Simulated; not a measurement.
# GaO (model structure): convergence and level of theory in optics, part 2 of 2

Aim: to see which settings the spectrum of GaO (model structure) depends on, and what each costs. The structure is a model built here, which may or may not match a known phase.

DFT, PBE, plane-wave PAW, default files, scalar-relativistic, independent-particle optical response without local fields.

So far. Step 4 (Spin-orbit coupling): The static polarisability stays at 2.50 Å, the least direct gap stays at 2.18 eV, the onset stays at 3.11 eV and the strongest peak stays at 3.76 eV, at 8.4 times the base run's time. Step 6 (Functional r2SCAN): The static polarisability goes from 2.50 to 2.16 Å, the least direct gap goes from 2.18 to 2.66 eV, the onset goes from 3.11 to 3.50 eV and the strongest peak goes from 3.76 to 4.16 eV, at 2.1 times the base run's time.

## (7) Sum at the mesh points, 29×29×1 (continued)

The absorbance of the free sheet has structure finer than the step of the table below, so its rows give means over 0.25 eV, whole bins alone (the curve runs from 0 to 12 eV). Peaks (eV: height): base run 3.750: 18.7, 6.250: 12.9, 8.400: 14.2, 10.350: 12.0, 11.300: 14.6, 11.550: 15.3; sum at the mesh points, 29×29×1 3.750: 22.3, 6.250: 15.5, 6.400: 14.3, 7.150: 14.0, 7.900: 15.4, 8.300: 16.1, 11.500: 17.2.

The runs together. Table of absorbance of the free sheet by photon energy; means over each step:

```csv
photon energy (eV),base run (%),"sum at the mesh points, 29×29×1 (%)"
2.75,0,0
3.00,0.146,0.146
3.25,5.85,5.92
3.50,8.89,8.87
3.75,14.8,14.5
4.00,8.46,8.83
4.25,5.75,4.96
4.50,4.50,5.07
4.75,3.81,3.42
5.00,3.40,3.57
5.25,3.59,3.64
5.50,3.75,3.55
5.75,5.63,5.83
6.00,9.51,8.88
6.25,11.5,12.0
6.50,10.5,9.85
6.75,10.6,11.5
7.00,10.6,9.30
7.25,10.0,10.9
7.50,10.2,9.58
7.75,10.8,10.7
8.00,12.3,12.3
8.25,12.2,12.9
8.50,12.1,11.6
8.75,7.01,6.57
9.00,7.21,8.00
9.25,6.11,5.32
9.50,7.95,8.55
9.75,10.2,9.51
10.00,11.4,11.5
10.25,11.6,11.7
10.50,10.3,10.3
10.75,8.85,8.86
11.00,8.18,8.38
11.25,11.7,11.2
11.50,13.9,14.2
11.75,12.0,11.8
```

The static polarisability stays at 2.50 Å and the least direct gap stays at 2.18 eV, in 62 % of the base run's time.

## (8) Functional LDA

The cell stays as it is, so only the potential changes with the functional.

This step: DFT, LDA, plane-wave PAW, default files, scalar-relativistic, independent-particle optical response without local fields.

Input file input.yaml:

```yaml
crystal:
  lattice:
    - [3.0992659645, 0.0, 0.0]
    - [4.6488989467, 2.6840430583, 0.0]
    - [0.0, 0.0, 18.97]
  atoms:
    - { symbol: Ga, position: [0.0, 0.0, 0.5660127689] }
    - { symbol: Ga, position: [0.0, 0.0, 0.4339872311] }
    - { symbol: O, position: [0.0, 0.6666666667, 0.6046176694] }
    - { symbol: O, position: [0.0, 0.6666666667, 0.3953823306] }
kpoints:
  mp_grid: { grid: [17, 17, 1] }
scf:
  occupations: { method: fixed }
hamiltonian:
  xc: lda
  pseudopotentials: { kind: paw }
output:
  optics:
    e_range: [0, 12]
    de: 0.05
    sigma: 0.05
    nscf_kmesh: { grid: [30, 30, 1] }
    bands: { spectra_wanted_up_to: 12 }
```

Command:

```sh
> dft run input.yaml --threads 4 --pin off --max-ram 8192MiB --backend cpu --events-out ev --progress --plain --runs-dir out
```

Numbers of over 12 decimals in the logs are rounded to 6 here.

The log of the run:

```text
[...]
Crystal: 4 atoms, lattice volume = 157.803 Å³
Basis set: ecut = 420 eV, 3063 PW (Γ)
Bands: 23, of which v1, the nominal top of the filled ones, is band 19 counted from 1 (18 counted from 0)
[...]
k-points: 33 of 289 (time reversal used)
[...]
SCF 1 converged in 10 iterations: F = -8525.187663 eV  dr2 = 3.81e-12
[...]
SCF converged after 10 iterations
Free energy (F): -8525.187663 eV
[...]
Fermi energy:    -2.544369 eV
[...]
(head of the table of spectra)
# eps_inf(xx yy zz) = 2.683858 2.683858 2.662280
# eps_inf_bands = all
# eps_inf_summed_bands(xx yy zz) = 2.615164 2.615164 2.582000
# eps_inf_completed(xx yy zz) = 2.683858 2.683858 2.662280
# k_sum = mesh_cells
# eps2_relative_error = 0.0090
# eps_inf_relative_error = 0.0038
# f_sum_n_eff(xx yy zz) = 11.680825 11.680825 10.488573 of n_electrons = 38.000000
# f_sum_n_eff_momentum_only(xx yy zz) = 11.679845 11.679845 10.465912
# n_bands = 40
# n_bands_set_by = photon_energy
# valid_up_to_ev = 16.224582
# evaluated_top_ev = 38.550000
# all_electron_strengths = true
# band_completion = completed
# lanczos_steps = 10
# wanted_up_to_ev = 12.000000
# change_inside_cells = 0.0011 (estimated)
```

Run time: 36 s. Hardware: 4 threads of Arm Neoverse V2, shared host; peak memory 1.3 GiB; 2.3 min of CPU time.

This step gave:

* static polarisability along x: 2.542 Å
* onset (0.5 % absorbance, or the direct gap if higher): 3.100 eV
* strongest absorbance peak: 3.785 eV
* peak absorbance: 18.52 %
* least direct gap on the mesh: 2.081 eV
* bands summed: 40
* spectra valid up to: 16.22 eV
* program's estimate of the k-sum error in Im epsilon: 0.9 %

The absorbance of the free sheet has structure finer than the step of the table below, so its rows give means over 0.25 eV, whole bins alone (the curve runs from 0 to 12 eV). Peaks (eV: height): base run 3.750: 18.7, 6.250: 12.9, 8.400: 14.2, 10.350: 12.0, 11.300: 14.6, 11.550: 15.3; functional LDA 3.800: 18.3, 6.250: 13.3, 8.250: 15.1, 10.400: 12.3, 11.150: 12.4, 11.450: 16.1.

The runs together. Table of absorbance of the free sheet by photon energy; means over each step:

```csv
photon energy (eV),base run (%),functional LDA (%)
2.75,0,0
3.00,0.146,0.245
3.25,5.85,6.02
3.50,8.89,9.29
3.75,14.8,14.5
4.00,8.46,8.56
4.25,5.75,5.66
4.50,4.50,4.43
4.75,3.81,3.75
5.00,3.40,3.56
5.25,3.59,3.76
5.50,3.75,4.12
5.75,5.63,5.32
6.00,9.51,9.25
6.25,11.5,11.8
6.50,10.5,11.3
6.75,10.6,11.2
7.00,10.6,10.9
7.25,10.0,10.5
7.50,10.2,10.8
7.75,10.8,11.7
8.00,12.3,13.0
8.25,12.2,14.1
8.50,12.1,9.97
8.75,7.01,7.00
9.00,7.21,6.86
9.25,6.11,6.01
9.50,7.95,8.82
9.75,10.2,10.5
10.00,11.4,10.2
10.25,11.6,11.6
10.50,10.3,11.6
10.75,8.85,9.62
11.00,8.18,9.81
11.25,11.7,10.6
11.50,13.9,15.0
11.75,12.0,11.4
```

The static polarisability goes from 2.50 to 2.54 Å, the least direct gap goes from 2.18 to 2.08 eV, the onset goes from 3.11 to 3.10 eV and the strongest peak goes from 3.76 to 3.78 eV, at about the same cost.

## (9) Cost and result

Missteps, static runs and runs along another axis are left out of this table.

Times are for 4 threads of Arm Neoverse V2, shared host. The runs compared:

```csv
no.,run,static polarisability along x (Å),least direct gap on the mesh (eV),time,memory (GiB)
1,spectrum,2.501,2.181,38 s,1.4
2,spin-orbit coupling,2.501,2.181,5.3 min,3.4
3,functional r2SCAN,2.158,2.659,81 s,2.0
4,"sum at the mesh points, 29×29×1 (k not converged)",2.501,2.181,24 s,1
5,functional LDA,2.542,2.081,36 s,1.3
```

## (10) Results

```
static polarisability along x                         : 2.50 Å
onset (0.5 % absorbance, or the direct gap if higher) : 3.11 eV
strongest absorbance peak                             : 3.76 eV
peak absorbance                                       : 18.8 %
```

What this shows: The static polarisability, missteps apart, moves most in “functional r2SCAN” (-14 %) and “functional LDA” (+2 %). It changes by under 1 % in “spin-orbit coupling” and “sum at the mesh points, 29×29×1”. The absorbance passes 0.5 % only at 3.11 eV, 0.93 eV above the least direct gap: the lowest transitions are weak or forbidden for this polarisation, or few states take part. Across the runs of step 9 the static polarisability along x runs from 2.16 Å (functional r2SCAN) to 2.54 Å (functional LDA), while the wall time spans a factor of 13. Excitons and phonon-assisted transitions are missing, and so are local fields; PBE gaps are as a rule too small, which pulls the onset down and the polarisability up. In the base run ε includes the program's bounded estimate of what the bands above those summed add. In the base run the cell is 19.0 Å high, and the in-plane polarisability is (ε − 1) times that height over 4π; a run in another cell uses its own height. Besides steps told in other documents, this task had 1 step that the program refused or didn't finish; those not told in a step above aren't shown.

[Logs are printed without paths, hosts, clocks, repeated set-up lines and the standing remarks that a program may print on its own settings, such as how far it seeks lower states.]

[Hosts, paths, dates, database ids (printed as entryN), source tags and the programs' standing remarks are cut or masked in the printed files.]
